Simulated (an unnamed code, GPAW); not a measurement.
# Polarisability and absorbance of two-dimensional WS2 (model structure)

A sheet has no bulk dielectric constant, so the results for WS2 (model structure) are given per area. The cell was made here by substitution or stacking, whether or not such a phase is known. The cell is first relaxed with the unnamed code.

Main program and level: GPAW 26.7.0; DFT, PBE, plane-wave PAW (GPAW data sets), scalar-relativistic, RPA, optical limit.

Report form: the programs' logs are mostly left out.

## (1) Set-up

The cell holds 3 atoms: 1 W and 2 S. Cell: a = 3.223 Å, b = 3.223 Å, c = 30.084 Å, α = 90.0°, β = 90.0°, γ = 60.0°. All Mo replaced by W in a single layer of MoS2. Vacuum lies along c. The height across the vacuum is the one that the program set for its solve, not the one typed.

Coordinates:

```cif
data_structure
_symmetry_space_group_name_H-M 'P 1'
_symmetry_Int_Tables_number 1
_cell_length_a 3.2225
_cell_length_b 3.2225
_cell_length_c 30.0842
_cell_angle_alpha 90.000
_cell_angle_beta 90.000
_cell_angle_gamma 60.000
_cell_volume 270.56
loop_
_atom_site_label
_atom_site_type_symbol
_atom_site_fract_x
_atom_site_fract_y
_atom_site_fract_z
_atom_site_occupancy
W1 W 0.66667 0.66667 0.31723 1
S2 S 0.00000 0.00000 0.26491 1
S3 S 0.00000 0.00000 0.36935 1
```

## (2) Relaxation

Spectra hang on bond lengths, so the cell is first brought to its minimum.

This step: DFT, PBE, plane-wave PAW, default files, scalar-relativistic, relaxation (unnamed code).

The input, input.yaml:

```yaml
crystal:
  lattice:
    - [3.22250549, 0.0, 0.0]
    - [1.61125275, 2.79077163, 0.0]
    - [0.0, 0.0, 19.08115]
  atoms:
    - { symbol: W, position: [0.66666667, 0.66666667, 0.50016434] }
    - { symbol: S, position: [0.0, 0.0, 0.41766492] }
    - { symbol: S, position: [0.0, 0.0, 0.58233508] }
  periodic: [true, true, false]
kpoints:
  mp_grid: { grid: [8, 8, 1] }
scf:
  occupations: { method: fermi_dirac, width: 0.05 }
hamiltonian:
  xc: pbe
output:
  forces: true
  stress: true
relax:
  f_tol: 0.02
  max_steps: 50
  cell: {}
```

Command:

```bash
> dft run input.yaml --threads 1 --pin off --max-ram 4096MiB --backend cpu --events-out ev --progress --plain --runs-dir out
```

Elapsed: 16 s, on 1 thread of Arm Neoverse V2, shared host; peak memory 0.41 GiB.

With the open boundary the program solves in a cell lengthened to 30.1 Å along the normal; volumes below are of that cell.

The steps of the relaxation:

| step | energy less that of the first step (eV) | largest force component (eV/Å) | volume (Å³) |
| --- | --- | --- | --- |
| 1 | 0.0000 | 0.2759 | 270.56 |
| 2 | -0.0135 | 0.0406 | 262.85 |
| 3 | -0.0146 | 0.0178 | 264.85 |
| 4* | -0.0144 | 0.0179 | 264.85 |

Relaxation steps marked * repeat the geometry before them on a plane-wave basis chosen anew for their cell, so energy and pressure can jump there.

Forces are held to the 6 operations that the run works with; a distortion that breaks them can't arise in this run.

| cell as run | before | after | change |
| --- | --- | --- | --- |
| a (Å) | 3.223 | 3.188 | -1.1 % |
| b (Å) | 3.223 | 3.188 | -1.1 % |

Final coordinates:

```xyz
3
Lattice="3.1883 0.0000 0.0000 1.5942 2.7612 0.0000 0.0000 0.0000 30.0842" Properties=species:S:1:pos:R:3
W     3.1883    1.8408    9.5416
S     0.0000    0.0000    7.9717
S     0.0000    0.0000   11.1116
```

The relaxation ends with a largest force component of 0.018 eV/Å.

## (3) Ground state

First the ground state: is it a metal or has it a gap?

This step: DFT, PBE, plane-wave PAW (GPAW data sets), scalar-relativistic, ground state (GPAW 26.7.0).

The cell differs from the one that the last finished run ended in (c 30.084 → 19.081 Å).

The input, gs.py:

```python
from ase import Atoms
from ase.dft.bandgap import bandgap
from gpaw import GPAW, PW, FermiDirac

atoms = Atoms(['W', 'S', 'S'],
              cell=[[3.18832528, 0.00000000, 0.00000000],
                    [1.59416264, 2.76117068, 0.00000000],
                    [0.00000000, 0.00000000, 19.08115000]],
              scaled_positions=[[0.66666667, 0.66666667, 0.50000035],
                                [1.00000000, 1.00000000, 0.41772257],
                                [1.00000000, 1.00000000, 0.58227743]],
              pbc=[True, True, False])
atoms.calc = GPAW(mode=PW(400), xc='PBE', kpts={'size': (8, 8, 1), 'gamma': True},
                  occupations=FermiDirac(0.05), maxiter=150, txt='gs.txt')
print('energy (eV)', atoms.get_potential_energy())
print('Fermi level (eV)', atoms.calc.get_fermi_level())
print('valence electrons', atoms.calc.get_number_of_electrons())
print('gap (eV)', bandgap(atoms.calc, output=None)[0])
print('direct gap (eV)', bandgap(atoms.calc, direct=True, output=None)[0])
atoms.calc.write('gs.gpw')
```

Command:

```bash
> OMP_NUM_THREADS=1 python gs.py
```

This step gave:

```
energy                 : -22.23 eV
Fermi energy           : -0.3461 eV
gap on the k-mesh      : 2.095 eV
direct gap on the mesh : 2.248 eV
electrons              : 26
```

There is a gap, 2.10 eV on this mesh (points off the mesh can give less), so no carriers' term is needed.

## (4) Bands for the response

The response needs many more empty bands than the density does.

This step: DFT, PBE, plane-wave PAW (GPAW data sets), scalar-relativistic, bands at fixed density (GPAW 26.7.0).

The input, nscf.py:

```python
from ase.dft.bandgap import bandgap
from gpaw import GPAW, FermiDirac

calc = GPAW('gs.gpw').fixed_density(kpts={'size': (24, 24, 1), 'gamma': True}, nbands=32, convergence={'bands': 26},
                                    occupations=FermiDirac(0.001), txt='nscf.txt')
print('gap (eV)', bandgap(calc, output=None)[0])
print('direct gap (eV)', bandgap(calc, direct=True, output=None)[0])
calc.write('full.gpw', mode='all')
```

Command:

```bash
> OMP_NUM_THREADS=1 python nscf.py
```

Numbers from this step:

| Item | Value |
| --- | --- |
| gap on the k-mesh | 1.801 eV |
| direct gap on the mesh | 1.801 eV |

## (5) Dielectric function, RPA

Local fields let the induced charge screen the field inside the cell, which as a rule lowers ε, most along directions where the density is uneven.

This step: DFT, PBE, plane-wave PAW (GPAW data sets), scalar-relativistic, RPA, optical limit (GPAW 26.7.0).

The input, df.py:

```python
from gpaw.response.df import DielectricFunction

df = DielectricFunction('full.gpw', frequencies={'type': 'nonlinear', 'domega0': 0.03, 'omega2': 8},
                        ecut=80,
                        eta=0.05,
                        nbands=26,
                        truncation='2D',
                        txt='df.txt')
for direction in ['x', 'z']:
    df.get_polarizability(xc='RPA', direction=direction, filename=f'df_{direction}.csv')
```

Command:

```bash
> OMP_NUM_THREADS=1 python df.py
```

Read-outs, printed or worked out from the files:

- static polarisability along x: 5.381 Å

The absorbance of the free sheet, E ∥ x has structure finer than the step of the table below, so its rows give means over 0.25 eV, whole bins alone (the curve runs from 0 to 5.87 eV). Peaks (eV: height): 3.261: 19.0, 3.636: 15.6, 4.156: 17.0, 4.470: 17.4, 4.840: 17.5, 5.318: 14.3, 5.665: 15.8.

Sum at mesh points, not converged in k; values under the direct gap are tails of Lorentzian lines. Table of absorbance of the free sheet, E ∥ x by photon energy; means over each step:

| photon energy (eV) | absorbance of the free sheet, E ∥ x (%) |
| --- | --- |
| 0.25 | 0.00182 |
| 0.50 | 0.00717 |
| 0.75 | 0.0174 |
| 1.00 | 0.0356 |
| 1.25 | 0.0700 |
| 1.50 | 0.159 |
| 1.75 | 0.894 |
| 2.00 | 2.91 |
| 2.25 | 2.87 |
| 2.50 | 3.39 |
| 2.75 | 9.44 |
| 3.00 | 14.8 |
| 3.25 | 17.8 |
| 3.50 | 14.9 |
| 3.75 | 13.2 |
| 4.00 | 15.0 |
| 4.25 | 14.6 |
| 4.50 | 15.3 |
| 4.75 | 14.6 |
| 5.00 | 13.9 |
| 5.25 | 13.4 |
| 5.50 | 11.5 |

The Im polarisability per area has structure finer than the step of the table below, so its rows give means over 0.2 eV, whole bins alone (the curve runs from 0 to 5.87 eV). Peaks (eV: height): E ∥ x 1.99: 4.14, 2.39: 2.97, 3.26: 11.5, 4.16: 7.81, 4.47: 7.49, 4.84: 6.94, 5.61: 5.26; E ∥ z 5.61: 0.0553, 5.82: 0.0548.

Sum at mesh points, not converged in k; values under the direct gap are tails of Lorentzian lines. The Im polarisability per area by photon energy; means over each step:

| photon energy (eV) | E ∥ x (Å) | E ∥ z (Å) |
| --- | --- | --- |
| 0.2 | 0.00830 | 2.8e-5 |
| 0.4 | 0.0171 | 5.5e-5 |
| 0.6 | 0.0271 | 8.4e-5 |
| 0.8 | 0.0393 | 1.1e-4 |
| 1.0 | 0.0553 | 1.4e-4 |
| 1.2 | 0.0788 | 1.8e-4 |
| 1.4 | 0.121 | 2.1e-4 |
| 1.6 | 0.250 | 2.5e-4 |
| 1.8 | 1.05 | 2.9e-4 |
| 2.0 | 2.64 | 3.4e-4 |
| 2.2 | 1.73 | 4.0e-4 |
| 2.4 | 2.46 | 4.8e-4 |
| 2.6 | 2.99 | 6.4e-4 |
| 2.8 | 6.68 | 0.00167 |
| 3.0 | 9.33 | 0.00296 |
| 3.2 | 11.3 | 0.00328 |
| 3.4 | 8.79 | 0.00564 |
| 3.6 | 7.37 | 0.00968 |
| 3.8 | 6.01 | 0.0138 |
| 4.0 | 7.09 | 0.0132 |
| 4.2 | 7.02 | 0.0125 |
| 4.4 | 5.92 | 0.0109 |
| 4.6 | 5.93 | 0.0100 |
| 4.8 | 6.01 | 0.0129 |
| 5.0 | 5.10 | 0.0171 |
| 5.2 | 4.65 | 0.0155 |
| 5.4 | 3.75 | 0.0277 |
| 5.6 | 4.54 | 0.0503 |

## (6) Summary of results

```
static polarisability along x : 5.38 Å
```

At this level (PBE, RPA) the WS2 sheet has a static in-plane polarisability of 5.38 Å and absorbs 3.2 % of green light at normal incidence. On the mesh the gap is 1.80 eV and the least direct gap 1.80 eV. Excitons and phonon-assisted transitions are missing; PBE gaps are as a rule too small, which pulls the onset down and the polarisability up. Spin-orbit coupling is left out although heavy atoms are present. The curves end at 6 eV, about where the summed bands run out. GPAW gives the polarisability directly, with the Coulomb interaction cut off across the sheet. In this version of GPAW the matrix elements of the optical limit are incomplete, which can lower ε − 1 by up to a tenth where first-row anions or d states rule, and shift it by more in d metals. The sum runs over mesh points 0.09 Å⁻¹ apart with no interpolation, so peaks are partly noise of the mesh and static values carry its error. Besides steps told in other documents, this task had 1 step that the program refused or didn't finish and 2 runs with a known fault of program or setting; those not told in a step above aren't shown.

[Machine, clock and banner lines and Python warnings are left out of the logs.]

[Logs are printed without paths, hosts, clocks, repeated set-up lines and the standing remarks that a program may print on its own settings, such as how far it seeks lower states.]

[Hosts, paths, dates, database ids (printed as entryN), source tags and the programs' standing remarks are cut or masked in the printed files.]
